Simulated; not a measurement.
## Optical response of a layer of SrGe2N2 (model structure)

Aim: how much light one layer of SrGe2N2 (model structure) absorbs, and at which energies. The cell was made here by substitution or stacking, whether or not such a phase is known.

Method: DFT, PBE, plane-wave PAW, default files, scalar-relativistic, independent-particle optical response without local fields.

## 1. The structure

The cell holds 5 atoms: 1 Sr, 2 Ge and 2 N. Cell: a = 3.316 Å, b = 3.316 Å, c = 34.551 Å, α = 90.0°, β = 90.0°, γ = 120.0°. All Pb replaced by Ge in a single layer of SrPb2N2. Vacuum lies along c. The height across the vacuum is the one that the program set for its solve, not the one typed.

Coordinates:

```
Sr Ge N
1.0
     3.31588    0.00000    0.00000
    -1.65794    2.87164    0.00000
     0.00000    0.00000   34.55054
Sr Ge N
1 2 2
Cartesian
  1.6579 0.9572 10.9037
  0.0000 0.0000 8.2160
  0.0000 1.9144 13.5913
  0.0000 0.0000 12.4166
  0.0000 1.9144 9.3908
```

## 2. Relaxation

Spectra hang on bond lengths, so the cell is first brought to its minimum.

This step: DFT, PBE, plane-wave PAW, default files, scalar-relativistic, relaxation.

The input, input.yaml:

```yaml
crystal:
  lattice:
    - [3.31588164, 0.0, 0.0]
    - [-1.65794083, 2.87163774, 0.0]
    - [0.0, 0.0, 21.80736046]
  atoms:
    - { symbol: Sr, position: [0.66666667, 0.33333333, 0.5] }
    - { symbol: Ge, position: [0.0, 0.0, 0.37675559] }
    - { symbol: Ge, position: [0.33333333, 0.66666667, 0.62324441] }
    - { symbol: "N", position: [0.0, 0.0, 0.5693764] }
    - { symbol: "N", position: [0.33333333, 0.66666667, 0.4306236] }
  periodic: [true, true, false]
kpoints:
  mp_grid: { grid: [9, 9, 1] }
scf:
  occupations: { method: fermi_dirac, width: 0.05 }
hamiltonian:
  xc: pbe
  pseudopotentials: { kind: paw }
output:
  forces: true
  stress: true
relax:
  f_tol: 0.02
  max_steps: 50
  cell: {}
```

Run with:

```bash
dft run input.yaml --threads 4 --pin off --max-ram 8192MiB --backend cpu --events-out ev --progress --plain --runs-dir out
```

Numbers of over 12 decimals in the logs are rounded to 6 here.

The program printed:

```text
Warning: crystal.periodic: the lattice vector that does not repeat stood 0.000° off the slab's normal, 21.807 Å along it as the deck builds it. The run solves the slab on a vector along the normal, 34.551 Å long, with every atom where it was (on the deck's vector they left 16.43 Å outside them, and the widest stretch free of ions among them is 1.51 Å). A fractional position that the run reports is one of the run's ce [...]
crystal.periodic: the lattice vector that does not repeat stood 0.000° off the slab's normal, 21.807 Å along it as the deck builds it. The run solves the slab on a vector along the normal, 34.551 Å long, with every atom where it was (on the deck's vector they left 16.43 Å outside them, and the widest stretch free of ions among them is 1.51 Å). A fractional position that the run reports is one of the run's cell, which [...]
Engine: dft, aarch64-unknown-linux-gnu
Pseudopotentials: kind: paw
Pseudopotential: Sr, paw, valence charge 10, recommended cutoff 420 eV (normal), Sr.paw
Pseudopotential: Ge, paw, valence charge 14, recommended cutoff 420 eV (normal), Ge.paw
Pseudopotential: N, paw, valence charge 5, recommended cutoff 420 eV (normal), N.paw
Functional definition: PBE
  parameter kappa = 0.804
  parameter beta = 0.066725
  exchange = pbe_x(kappa = kappa, mu = beta*pi^2/3)
  correlation = pbe_c(beta = beta)
Crystal: 5 atoms, lattice volume = 328.991 Å³
Basis set: ecut = 420 eV, 6559 PW (Γ), exchange–correlation on 48×48×480 points (8 copies of the dense FFT grid, shifted against one another)
Bands: 29, of which v1, the nominal top of the filled ones, is band 24 counted from 1 (23 counted from 0)
Symmetry: 12 space group operations
Space group: P-3m1 (ITA 164), of the structure as read, at distance tolerance 6.9e-5 Å
k-points: 12 of 81
Non-local potential: Sr, projectors of the file, l = 0: 3, l = 1: 2, l = 2: 2
Non-local potential: Ge, projectors of the file, l = 0: 2, l = 1: 2, l = 2: 3, l = 3: 1
Non-local potential: N, projectors of the file, l = 0: 2, l = 1: 2, l = 2: 1
PAW form: soft (Blöchl's): semilocal exchange-correlation on the pseudo side does not see the compensation charge
PAW one-centre angular grid: Sr, 110 points (default); XC on 64 Gauss nodes
PAW one-centre angular grid: Ge, 590 points (default); XC on 64 Gauss nodes
PAW one-centre angular grid: N, 110 points (default); XC on 64 Gauss nodes
Initial density: superposition of atomic densities (neutral atoms: chi_scale 0, normalization atom), corrected by the library's trained network
Initial wavefunctions: pseudopotential atomic-orbital guess
Functional: x = pbe(κ = 0.804, μ = 0.219515), c = pbe(β = 0.066725)
SCF iter   1: F=—  HF=-12902.130307 eV  |F-HF|=—  |Δ(HF+E_count)|=         —  Δρ=2.41e-3  dr2=2.61e-2  ethr=1.77e-3  ⟨swp⟩=15.9  Hψ=2727  notcnv=0
preconditioner: auto → Resta (q_TF=auto, 1.980 Å⁻¹)  ε∞=1.6  [insulator: Δε(μ)=2.013 eV  Ē_g=18.491 eV  σ=0.050 eV  W_gap=1.00  n_scr=20 (ndim 8)  ℏωp=13.9 eV  f_vac=0.728  D(μ)=0.00/eV (n_scr^D=0)  ε∞_Penn≈1.6  vacuum switching on, ρ_ref=2.5e-2 e/Å³]
SCF iter   2: F=—  HF=-12902.127676 eV  |F-HF|=—  |Δ(HF+E_count)|=   2.63e-3  Δρ=1.73e-3  dr2=1.49e-2  ethr=5.44e-5  ⟨swp⟩=3.2  Hψ=852  notcnv=0  defer=9
SCF iter   3: F=—  HF=-12902.126742 eV  |F-HF|=—  |Δ(HF+E_count)|=   9.34e-4  Δρ=9.56e-4  dr2=7.04e-3  ethr=3.10e-5  ⟨swp⟩=2.7  Hψ=529  notcnv=0  defer=9
SCF iter   4: F=—  HF=-12902.126067 eV  |F-HF|=—  |Δ(HF+E_count)|=   6.75e-4  Δρ=4.71e-4  dr2=8.61e-4  ethr=1.47e-5  ⟨swp⟩=2.7  Hψ=428  notcnv=0  defer=9
SCF iter   5: F=—  HF=-12902.126093 eV  |F-HF|=—  |Δ(HF+E_count)|=   2.56e-5  Δρ=1.34e-4  dr2=6.23e-5  ethr=1.79e-6  ⟨swp⟩=3.7  Hψ=706  notcnv=0  defer=9
SCF iter   6: F=—  HF=-12902.126070 eV  |F-HF|=—  |Δ(HF+E_count)|=   2.31e-5  Δρ=3.14e-5  dr2=2.41e-6  ethr=1.30e-7  ⟨swp⟩=2.8  Hψ=580  notcnv=0  defer=9
SCF iter   7: F=-12902.126076 eV  HF=-12902.126076 eV  |F-HF|=4.12e-8  |Δ(HF+E_count)|=   6.59e-6  Δρ=4.37e-6  dr2=3.63e-8  ethr=2.08e-10  ⟨swp⟩=6.8  Hψ=2404  notcnv=0
SCF 1 converged in 7 iterations: F = -12902.126076 eV  dr2 = 3.63e-8
  greatest PAW one-centre occupation: 0.998 electrons in one spin orbital (limit 2), on the Ge atom at site 2 (counted from 0), in its partial waves of l = 2
relax step   1: F+E_penalty+E_count = -12902.12607626 eV  Δ(F+E_penalty+E_count) = +0.000e0 eV  max|allowed force component| = 2.060e0 eV/Å  Δτ_max = 0.0000 Å  P = +1.907 N/m  Ω = 328.991 Å³  fix = [c, alpha, beta]  reactions: c +0.000 N/m  (7 SCF iters, dr2 threshold 1.00e-7 eV, accepted)
Crystal: 5 atoms, lattice volume = 332.671 Å³
Basis set: ecut = 420 eV, 6607 PW (Γ), exchange–correlation on 48×48×480 points (8 copies of the dense FFT grid, shifted against one another)
Initial density: handed on by an earlier stage of this run
Initial wavefunctions: those handed on with the density
iter 1 solved again at ethr=2.24e-3 eV; its pass at ethr=3.10e-3 eV (dr2=1.08e0 eV) is discarded
SCF iter   1: F=—  HF=-12902.722872 eV  |F-HF|=—  |Δ(HF+E_count)|=         —  Δρ=1.02e-2  dr2=1.07e0  ethr=2.24e-3  ⟨swp⟩=1.5  Hψ=2418  notcnv=0
preconditioner: auto → Resta (q_TF=auto, 1.976 Å⁻¹)  ε∞=1.6  [insulator: Δε(μ)=1.610 eV  Ē_g=18.521 eV  σ=0.050 eV  W_gap=1.00  n_scr=20 (ndim 8)  ℏωp=13.8 eV  f_vac=0.722  D(μ)=0.00/eV (n_scr^D=0)  ε∞_Penn≈1.6  vacuum switching on, ρ_ref=2.5e-2 e/Å³]
SCF iter   2: F=—  HF=-12902.582108 eV  |F-HF|=—  |Δ(HF+E_count)|=   1.41e-1  Δρ=4.15e-3  dr2=5.67e-1  ethr=2.23e-3  ⟨swp⟩=6.0  Hψ=989  notcnv=0  defer=6
SCF iter   3: F=—  HF=-12902.496581 eV  |F-HF|=—  |Δ(HF+E_count)|=   8.55e-2  Δρ=3.59e-3  dr2=5.06e-2  ethr=1.18e-3  ⟨swp⟩=4.5  Hψ=682  notcnv=0  defer=8
SCF iter   4: F=—  HF=-12902.488569 eV  |F-HF|=—  |Δ(HF+E_count)|=   8.01e-3  Δρ=1.73e-3  dr2=5.16e-3  ethr=1.05e-4  ⟨swp⟩=3.2  Hψ=675  notcnv=0  defer=8
SCF iter   5: F=—  HF=-12902.488603 eV  |F-HF|=—  |Δ(HF+E_count)|=   3.38e-5  Δρ=5.17e-4  dr2=3.62e-4  ethr=1.07e-5  ⟨swp⟩=3.0  Hψ=540  notcnv=0  defer=8
SCF iter   6: F=—  HF=-12902.488656 eV  |F-HF|=—  |Δ(HF+E_count)|=   5.35e-5  Δρ=7.72e-5  dr2=1.94e-5  ethr=7.55e-7  ⟨swp⟩=3.3  Hψ=735  notcnv=0  defer=8
SCF iter   7: F=—  HF=-12902.488656 eV  |F-HF|=—  |Δ(HF+E_count)|=   4.13e-7  Δρ=1.93e-5  dr2=7.48e-7  ethr=4.05e-8  ⟨swp⟩=3.0  Hψ=700  notcnv=0  defer=8
SCF iter   8: F=-12902.488656 eV  HF=-12902.488656 eV  |F-HF|=8.67e-8  |Δ(HF+E_count)|=   3.86e-7  Δρ=6.75e-6  dr2=1.00e-7  ethr=1.04e-9  ⟨swp⟩=7.8  Hψ=1838  notcnv=0
SCF 2 converged in 8 iterations: F = -12902.488656 eV  dr2 = 1.00e-7
[...]
SCF iter   1: F=—  HF=-12902.507795 eV  |F-HF|=—  |Δ(HF+E_count)|=         —  Δρ=6.99e-3  dr2=1.82e-1  ethr=3.75e-4  ⟨swp⟩=2.2  Hψ=2846  notcnv=0
preconditioner: auto → Resta (q_TF=auto, 1.990 Å⁻¹)  ε∞=1.6  [insulator: Δε(μ)=1.909 eV  Ē_g=18.415 eV  σ=0.050 eV  W_gap=1.00  n_scr=20 (ndim 8)  ℏωp=14.1 eV  f_vac=0.713  D(μ)=0.00/eV (n_scr^D=0)  ε∞_Penn≈1.6  vacuum switching on, ρ_ref=2.5e-2 e/Å³]
SCF iter   2: F=—  HF=-12902.487900 eV  |F-HF|=—  |Δ(HF+E_count)|=   1.99e-2  Δρ=6.08e-3  dr2=1.37e-1  ethr=3.75e-4  ⟨swp⟩=3.8  Hψ=666  notcnv=0
SCF iter   3: F=—  HF=-12902.470680 eV  |F-HF|=—  |Δ(HF+E_count)|=   1.72e-2  Δρ=2.30e-3  dr2=2.22e-2  ethr=2.86e-4  ⟨swp⟩=3.2  Hψ=597  notcnv=0  defer=6
SCF iter   4: F=—  HF=-12902.469303 eV  |F-HF|=—  |Δ(HF+E_count)|=   1.38e-3  Δρ=1.30e-3  dr2=5.33e-3  ethr=4.63e-5  ⟨swp⟩=2.8  Hψ=651  notcnv=0  defer=9
SCF iter   5: F=—  HF=-12902.468834 eV  |F-HF|=—  |Δ(HF+E_count)|=   4.69e-4  Δρ=4.28e-4  dr2=2.64e-4  ethr=1.11e-5  ⟨swp⟩=2.8  Hψ=520  notcnv=0  defer=9
SCF iter   6: F=—  HF=-12902.468797 eV  |F-HF|=—  |Δ(HF+E_count)|=   3.65e-5  Δρ=6.54e-5  dr2=1.67e-5  ethr=5.50e-7  ⟨swp⟩=3.6  Hψ=797  notcnv=0  defer=9
SCF iter   7: F=—  HF=-12902.468798 eV  |F-HF|=—  |Δ(HF+E_count)|=   4.21e-7  Δρ=1.69e-5  dr2=6.95e-7  ethr=3.48e-8  ⟨swp⟩=3.1  Hψ=598  notcnv=0  defer=9
SCF iter   8: F=-12902.468798 eV  HF=-12902.468798 eV  |F-HF|=2.75e-8  |Δ(HF+E_count)|=   1.02e-7  Δρ=5.29e-6  dr2=6.53e-8  ethr=1.04e-9  ⟨swp⟩=7.9  Hψ=1841  notcnv=0
SCF 3 converged in 8 iterations: F = -12902.468798 eV  dr2 = 6.53e-8
relax step   3: F+E_penalty+E_count = -12902.46879796 eV  Δ(F+E_penalty+E_count) = +1.986e-2 eV  max|allowed force component| = 7.613e-1 eV/Å  Δτ_max = 0.1389 Å  P = +0.127 N/m  Ω = 318.987 Å³  energy of the carried Pulay correction = +3.460e-3 eV  fix = [c, alpha, beta]  (8 SCF iters, dr2 threshold 5.00e-7 eV, rejected (line search))
[...]
relax step   4: F+E_penalty+E_count = -12902.52043300 eV  Δ(F+E_penalty+E_count) = -3.178e-2 eV  max|allowed force component| = 7.689e-2 eV/Å  Δτ_max = 0.0502 Å  P = +0.249 N/m  Ω = 321.964 Å³  energy of the carried Pulay correction = +2.419e-3 eV  fix = [c, alpha, beta]  reactions: c +0.000 N/m  (11 SCF iters, accepted)
[...]
relax step   5: F+E_penalty+E_count = -12902.52069710 eV  Δ(F+E_penalty+E_count) = -2.641e-4 eV  max|allowed force component| = 1.768e-2 eV/Å  Δτ_max = 0.0038 Å  P = -0.055 N/m  Ω = 322.904 Å³  energy of the carried Pulay correction = +2.093e-3 eV  fix = [c, alpha, beta]  reactions: c -0.000 N/m  (6 SCF iters, dr2 threshold 3.70e-7 eV, accepted)
[...]
relax step   6: F+E_penalty+E_count = -12902.52077310 eV  Δ(F+E_penalty+E_count) = -7.599e-5 eV  max|allowed force component| = 6.695e-4 eV/Å  Δτ_max = 0.0015 Å  P = +0.001 N/m  Ω = 322.766 Å³  energy of the carried Pulay correction = +2.140e-3 eV  fix = [c, alpha, beta]  reactions: c +0.000 N/m  (6 SCF iters, dr2 threshold 3.21e-9 eV, accepted)
Initial wavefunctions: pseudopotential atomic-orbital guess (no wavefunctions were taken with the density)
iter 1 solved again at ethr=1.06e-5 eV; its pass at ethr=3.10e-3 eV (dr2=5.09e-3 eV) is discarded
SCF iter   1: F=—  HF=-12902.518846 eV  |F-HF|=—  |Δ(HF+E_count)|=         —  Δρ=3.49e-5  dr2=8.29e-7  ethr=1.06e-5  ⟨swp⟩=4.6  Hψ=3986  notcnv=0
eigensolver tolerance schedule: the retry pair's looser diagonalisation over-reported the residual by 6144.11 of it (diagonalisation noise at an unbounded share of the residual, at the tolerance the schedule requests for it); recorded, not acted on — ethr = c·dr2/N_el stays at c = 1.0e-1
preconditioner: auto → Resta (q_TF=auto, 1.986 Å⁻¹)  ε∞=1.6  [insulator: Δε(μ)=1.687 eV  Ē_g=18.563 eV  σ=0.050 eV  W_gap=1.00  n_scr=20 (ndim 8)  ℏωp=14.0 eV  f_vac=0.720  D(μ)=0.00/eV (n_scr^D=0)  ε∞_Penn≈1.6  vacuum switching on, ρ_ref=2.5e-2 e/Å³]
SCF iter   2: F=—  HF=-12902.518804 eV  |F-HF|=—  |Δ(HF+E_count)|=   4.18e-5  Δρ=1.88e-5  dr2=1.16e-6  ethr=1.73e-9  ⟨swp⟩=6.7  Hψ=1527  notcnv=0
SCF iter   3: F=—  HF=-12902.518805 eV  |F-HF|=—  |Δ(HF+E_count)|=   1.34e-7  Δρ=1.14e-5  dr2=2.94e-7  ethr=1.73e-9  ⟨swp⟩=3.0  Hψ=542  notcnv=0
SCF iter   4: F=—  HF=-12902.518805 eV  |F-HF|=—  |Δ(HF+E_count)|=   1.50e-7  Δρ=6.82e-6  dr2=1.06e-7  ethr=6.12e-10  ⟨swp⟩=3.1  Hψ=583  notcnv=0
SCF iter   5: F=—  HF=-12902.518805 eV  |F-HF|=—  |Δ(HF+E_count)|=   2.33e-8  Δρ=2.68e-6  dr2=1.28e-8  ethr=2.20e-10  ⟨swp⟩=3.1  Hψ=565  notcnv=0
SCF iter   6: F=—  HF=-12902.518805 eV  |F-HF|=—  |Δ(HF+E_count)|=   1.10e-8  Δρ=1.34e-6  dr2=5.12e-9  ethr=2.66e-11  ⟨swp⟩=3.8  Hψ=801  notcnv=0
SCF iter   7: F=—  HF=-12902.518805 eV  |F-HF|=—  |Δ(HF+E_count)|=  4.69e-10  Δρ=5.55e-7  dr2=7.23e-10  ethr=1.07e-11  ⟨swp⟩=2.2  Hψ=493  notcnv=0
SCF iter   8: F=-12902.518805 eV  HF=-12902.518805 eV  |F-HF|=6.18e-11  |Δ(HF+E_count)|=  1.93e-10  Δρ=8.44e-8  dr2=1.47e-11  ethr=1.00e-12  ⟨swp⟩=10.7  Hψ=3127  notcnv=0
SCF 7 converged in 8 iterations: F = -12902.518805 eV  dr2 = 1.47e-11
relax step   7: F+E_penalty+E_count = -12902.51880481 eV  Δ(F+E_penalty+E_count) = +1.968e-3 eV  max|allowed force component| = 6.907e-4 eV/Å  Δτ_max = 0.0000 Å  P = -0.028 N/m  Ω = 322.766 Å³  fix = [c, alpha, beta]  reactions: c -0.000 N/m  stress off target by 2.79e-2 N/m on what of the cell is left free  SCF on the basis re-selected at this cell (its energy is not comparable with the rows above)  (8 SCF iters)
basis re-selected at this cell: Δ(F+E_penalty+E_count) = +1.968e-3 eV, ΔP = -0.029 N/m vs the last step (what re-selecting the basis moved, of the pressure what is left beyond the Pulay correction that the steps carried, after the strain that the cell walked since its last selection, with what the two solves' SCF thresholds leave and, on support functions, any second-order correction that the steps lacked; it is no m [...]
SCF converged after 8 iterations
Free energy (F): -12902.518805 eV
Harris-Foulkes:  -12902.518805 eV  (|F-HF|=6.18e-11)
Internal energy: -12902.518805 eV  (E = F + TS)
E sigma→0 (E₀):  -12902.518805 eV
Fermi energy:    -4.801312 eV
--- Per-component energies (eV) ---
  E_band       = -1014.734237
  E_kinetic    = 724.629117
  E_local      = -138069.802856  (includes V_loc(G=0)·N_el)
  E_nonlocal   = 1123.997103
  E_hartree    = 68169.766373
  E_xc         = -445.071974
  E_vxc        = -444.224572  (∫ρ·V_xc dr)
  E_paw        = -6979.983501  (= ΣΔE_a)
  E_vpaw       = -688.866735  (= ΣTr[D̂ρ^β])
  E_aug_tail   = 0.000845  (compensation charges beyond the density's cutoff)
  E_ewald      = 62573.946088
  E_smearing   = -0.000000  (= −TS)
  E_closure    = -0.000000  (closes the sum)
  Σ components = -12902.518805   (vs F -12902.518805, Δ=0.00e0)
--- Forces (eV/Å), atoms counted from 1 ---
  atom   1  Sr    -0.00000000     0.00000000     0.00000000
  atom   2  Ge     0.00000000     0.00000000    -0.00069067
  atom   3  Ge    -0.00000000    -0.00000000     0.00069067
  atom   4  N     -0.00000000    -0.00000000     0.00058119
  atom   5  N      0.00000000     0.00000000    -0.00058119
  max |Σ_I F_I| component: 1.39e-17 eV/Å
--- 2D stress c σ (N/m, compression-positive) ---
       -0.027942      -0.000000      -0.000000
       -0.000000      -0.027942       0.000000
       -0.000000       0.000000      -0.000000
  P = ½ c Tr σ = -0.0279 N/m
--- Relaxed structure (6 steps of the walk, 5 accepted, 1 SCFs on fresh bases) ---
  F+E_penalty+E_count = -12902.51880481 eV   max|allowed force component| = 6.907e-4 eV/Å   (the final SCF, on the basis selected at the relaxed cell)
  cell:  # Å, volume = 322.7660 Å³
    - [3.284363, 5.718623218909308e-9, 0]
    - [-1.642181, 2.844342, 0]
    - [0, 0, 34.550541]
  atoms:
    - { symbol: Sr, position: [0.666667, 0.333333, 0.315586] }
    - { symbol: Ge, position: [-8.310378598972251e-18, -2.240579172276388e-17, 0.233715] }
    - { symbol: Ge, position: [0.333333, 0.666667, 0.397457] }
    - { symbol: N, position: [-5.913337595486661e-18, -2.4802832711791532e-17, 0.366059] }
    - { symbol: N, position: [0.333333, 0.666667, 0.265113] }
```

Run time: 12 s. Hardware: 4 threads of Arm Neoverse V2, shared host; peak memory 0.68 GiB.

With the open boundary the program solves in a cell lengthened to 34.6 Å along the normal; volumes below are of that cell.

The steps of the relaxation:

```csv
step,energy less that of the first step (eV),largest force component (eV/Å),volume (Å³)
1,0.0000,2.0604,328.99
2,-0.3626,0.2277,332.67
3,-0.3427,0.7613,318.99
4,-0.3944,0.0769,321.96
5,-0.3946,0.0177,322.90
6,-0.3947,0.0007,322.77
7*,-0.3927,0.0007,322.77
```

Relaxation steps marked * repeat the geometry before them on a plane-wave basis chosen anew for their cell, so energy and pressure can jump there. Relaxation step 3 was tried and not accepted.

The run keeps the 12 symmetry operations that it works with, so distortions that break them were not tested.

```csv
cell as run,before,after,change
a (Å),3.316,3.284,-1.0 %
b (Å),3.316,3.284,-1.0 %
```

The atoms that moved most (Å, along periodic axes as changes of fractional coordinates times the final cell, across vacuum about the mean position):

```csv
atom,dx,dy,dz,length
N4,0.000,0.000,0.231,0.231
N5,0.000,0.000,-0.231,0.231
Ge2,0.000,0.000,-0.141,0.141
Ge3,0.000,0.000,0.141,0.141
```

The relaxed structure:

```xyz
5
Lattice="3.2844 0.0000 0.0000 -1.6422 2.8443 0.0000 0.0000 0.0000 34.5505" Properties=species:S:1:pos:R:3
Sr    1.6422    0.9481   10.9037
Ge    0.0000    0.0000    8.0750
Ge    0.0000    1.8962   13.7324
N     0.0000    0.0000   12.6475
N     0.0000    1.8962    9.1598
```

The relaxation ends with a largest force component of 6.9e-4 eV/Å.

(Continued in part 2 of 2.)

[Logs are printed without paths, hosts, clocks, repeated set-up lines and the standing remarks that a program may print on its own settings, such as how far it seeks lower states.]

[Hosts, paths, dates, database ids (printed as entryN), source tags and the programs' standing remarks are cut or masked in the printed files.]
